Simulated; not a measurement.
# Charge state −1 of Sn_N in AlGaN2 (P3m1), part 3 of 3

How does the lattice of AlGaN2 (P3m1) respond to Sn_N at charge −1, and which states lie at the filling edge? The model is a cell of 32 host atoms with 1 N taken out and 1 Sn put in.

Plane-wave PAW DFT, PBEsol; relaxation and single points of a defect supercell at fixed charge in a uniform background.

So far. Step 3 (Levels and charges at this geometry): Under PBEsol at the first k-point of a 2×2×2 shifted mesh, the highest filled state is spread over 7 of 32 atoms, and the lowest empty one, 1.94 eV above it, is spread over 15 of 32 atoms.

### 7. Single point

Level of this step: plane-wave PAW DFT, PBEsol; single point of a charged defect supercell on the structure relaxed with PBEsol; PAW set soft_1.

File qm1.s5/input.yaml:

```yaml
crystal:
  checkpoint: "../qm1.relax.run"
  host: checkpoint
total_charge: -1
basis:
  ecutwfc: 420
  xc_grid: 2
  precision: f64
hamiltonian:
  xc: pbesol
  pseudopotentials: { kind: paw, paw: { folder: soft_1 }, xc_functional: pbe }
kpoints:
  mp_grid: { grid: [2, 2, 2], shift: [0.5, 0.5, 0.5] }
scf:
  occupations: { method: fixed }
  max_iter: 100
output:
  forces: true
  eigenvalues: true
  charged_corrections:
    epsilon: [5.11, 5.11, 5.28]
    static_epsilon: [9.1, 9.1, 10.27]
    defect_position: [0.5, 0.5, 0.313566]
checkpoint:
  write: "../qm1.s5.run"
  compress: false
  write_wavefunctions: false
  write_every: 100000
```

On the command line:

```console
$ dft run input.yaml --threads 4 --pin off --max-ram 15073MiB --backend cpu --events-out ev --progress --plain --runs-dir out
```

Numbers of over 12 decimals in the logs are rounded to 6 here.

The log of the run:

```text
[...]
Crystal: 32 atoms, lattice volume = 349.598 Å³
Basis set: ecut = 420 eV, 6779 PW (Γ), exchange–correlation on 90×90×144 points (8 copies of the dense FFT grid, shifted against one another)
Bands: 141, of which v1, the nominal top of the filled ones, is band 109 counted from 1 (108 counted from 0)
Symmetry: 1 space group operations
[...]
k-points: 4 of 8 (time reversal used)
[...]
SCF iter   1: F=—  HF=-45794.629557 eV  |F-HF|=—  |Δ(HF+E_count)|=         —  Δρ=1.03e-1  dr2=4.71e1  ethr=3.10e-3  ⟨swp⟩=5.0  Hψ=1818  notcnv=0  defer=116
[...]
SCF iter  11: F=-45779.991984 eV  HF=-45779.991984 eV  |F-HF|=9.07e-8  |Δ(HF+E_count)|=   3.30e-8  Δρ=5.47e-6  dr2=9.26e-8  ethr=4.59e-11  ⟨swp⟩=14.2  Hψ=2659  notcnv=0
SCF 1 converged in 11 iterations: F = -45779.991984 eV  dr2 = 9.26e-8
[...]
SCF converged after 11 iterations
Free energy (F): -45779.991984 eV
[...]
Internal energy: -45779.991984 eV  (E = F + TS)
E sigma→0 (E₀):  -45779.991984 eV
Fermi energy:    12.327182 eV
[...]
--- Forces (eV/Å), atoms counted from 1 ---
  atom   1  Al    -0.00280129     0.00189501     0.00047563
  atom   2  Ga     0.00196627    -0.00360128     0.00229036
  [... 1 atom left out ...]
  atom   4  N      0.00476940    -0.00101593    -0.00879590
  [... 2 atoms left out ...]
  atom   7  N      0.00112807     0.00140181    -0.00050809
  [... 2 atoms left out ...]
  atom  10  Ga    -0.00477441     0.00097244     0.00040670
  [... 1 atom left out ...]
  atom  12  N     -0.00031418     0.00236155    -0.00422076
  [... 7 atoms left out ...]
  atom  20  N     -0.00428307    -0.00183480    -0.00355929
  [... 4 atoms left out ...]
  atom  25  Al    -0.00120197    -0.00218819     0.00608503
  atom  26  Ga     0.00353284     0.00304472     0.00130843
  [... 1 atom left out ...]
  atom  28  Sn     0.00142944     0.00092794    -0.00376575
  atom  29  Al     0.00005305     0.00065758    -0.00162700
  [... 3 atoms left out ...]
  max |Σ_I F_I| component: 8.51e-5 eV/Å
[...]
--- Band table (eV) ---
[...]
[... further k-points left out ...]
```

Run time: 11 s. Hardware: 4 threads of Intel Xeon Platinum 8375C at 2.90GHz (Ice Lake), shared host; peak memory 1 GiB.

### 8. A series in smearing width

qm1.s0/input.yaml, as its differences from qm1.s5/input.yaml of step 7:

```diff
@@ -7,3 +7,2 @@
   xc_grid: 2
-  precision: f64
 hamiltonian:
@@ -14,3 +13,3 @@
 scf:
-  occupations: { method: fixed }
+  occupations: { method: fermi_dirac, width: 0.2 }
   max_iter: 100
@@ -24,3 +23,3 @@
 checkpoint:
-  write: "../qm1.s5.run"
+  write: "../qm1.s0.run"
   compress: false
```

Single points on the same structure, on Intel Xeon Platinum 8375C at 2.90GHz (Ice Lake), shared host:

```
setting  threads  energy less the last (eV)  largest force (eV/Å)  SCF cycles   time  peak memory (GiB)
    0.2        4                    -0.0811                 0.373          10  7.9 s                1.3
   0.05        4                     0.0000                 0.013          10  7.4 s                1.2
```

From the caveats of place-levels on the PBEsol run of this state at a 2×2×2 shifted mesh, each cut to its opening words:

- charge −1: it parts from the run at its places by a charge that spreads by about 1.2 Å along one vector (0.9 Å or more is wide), by its potential at epsilon [5.11, 5.11, [...]
- charge −1: a band-filling correction moves a carrier to the host's band edge, which changes its energy by -0.073 eV
- charge −1: the far atoms show a dipole or second moment of the defect's charge, for which the correction takes or leaves out 0.14 eV: further moments aren't read, and the [...]
- charge −1: its displacements don't fall off away from the defect: farther atoms stand 0.049 Å off the host's places

### 9. What came out

```
charge                                                                 : −1
total moment                                                           : none, the run has no spin polarisation
energy gained in the first finished relaxation of this state as set up : 9.19 eV, from the randomly displaced start
largest displacement from the ideal sites                              : 0.67 Å
neighbours of Sn28                                                     : Ga 2.28, Ga 2.28, Ga 2.28, Al 2.31, N 3.05, N 3.06, N 3.07 Å
move of Sn28 off its site                                              : 0.25 Å
highest filled state at the first k-point                              : spread over 7 of 32 atoms
lowest empty state at the first k-point                                : 1.94 eV above it, spread over 15 of 32 atoms
```

What this shows: At charge −1 the cell relaxes by 9.19 eV from its start (a figure that depends in part on that start) in its first finished relaxation; after the last one (PBEsol) atoms stand up to 0.67 Å from the ideal sites; at the first k-point the highest filled state is spread over 7 of 32 atoms and the lowest empty one lies 1.94 eV above it. place-levels (PBEsol) holds charge −1 at 0 μB (lowest) and 2 μB (0.45 eV over the lowest), and puts (0/−1) at 2.82 eV (with band filling) above the valence top, with a gap of 2.82 eV. The energy fell by 9.189 eV from the randomly displaced start; against the sites as typed, Al25 ends farthest off, by 0.67 Å, once the mean shift is taken out. Against a neutral run at the same places, place-levels reads the difference in charge as wide (1.23 Å where it is widest against the cell, wide from 0.94 Å); the carrier so read can be that of either run. Under PBEsol at a 2×2×2 shifted mesh, the place-levels run that reads this state adds a band-filling term of -0.07 eV, which it does where it finds carriers beyond a band edge of the host. Under PBEsol at a 2×2×2 shifted mesh, the place-levels run that reads this state adds a band-filling term of -0.08 eV, which it does where it finds carriers beyond a band edge of the host. Keep in mind: the images are only 6.3 Å apart; PBEsol makes the gap too small and tends to spread out bound carriers; spin–orbit coupling, which can matter with heavy atoms, is left out.

[Logs are printed without paths, hosts, clocks, repeated set-up lines and the standing remarks that a program may print on its own settings, such as how far it seeks lower states.]

[Hosts, paths, dates, database ids (printed as entryN), source tags and the programs' standing remarks are cut or masked in the printed files.]

[A defect's name tells the site on which it was built; relaxed atoms can leave that site.]

[For some hosts the program warned that the k-mesh of the response run may be too coarse for force constants and the static dielectric constant; such warnings are not shown here.]
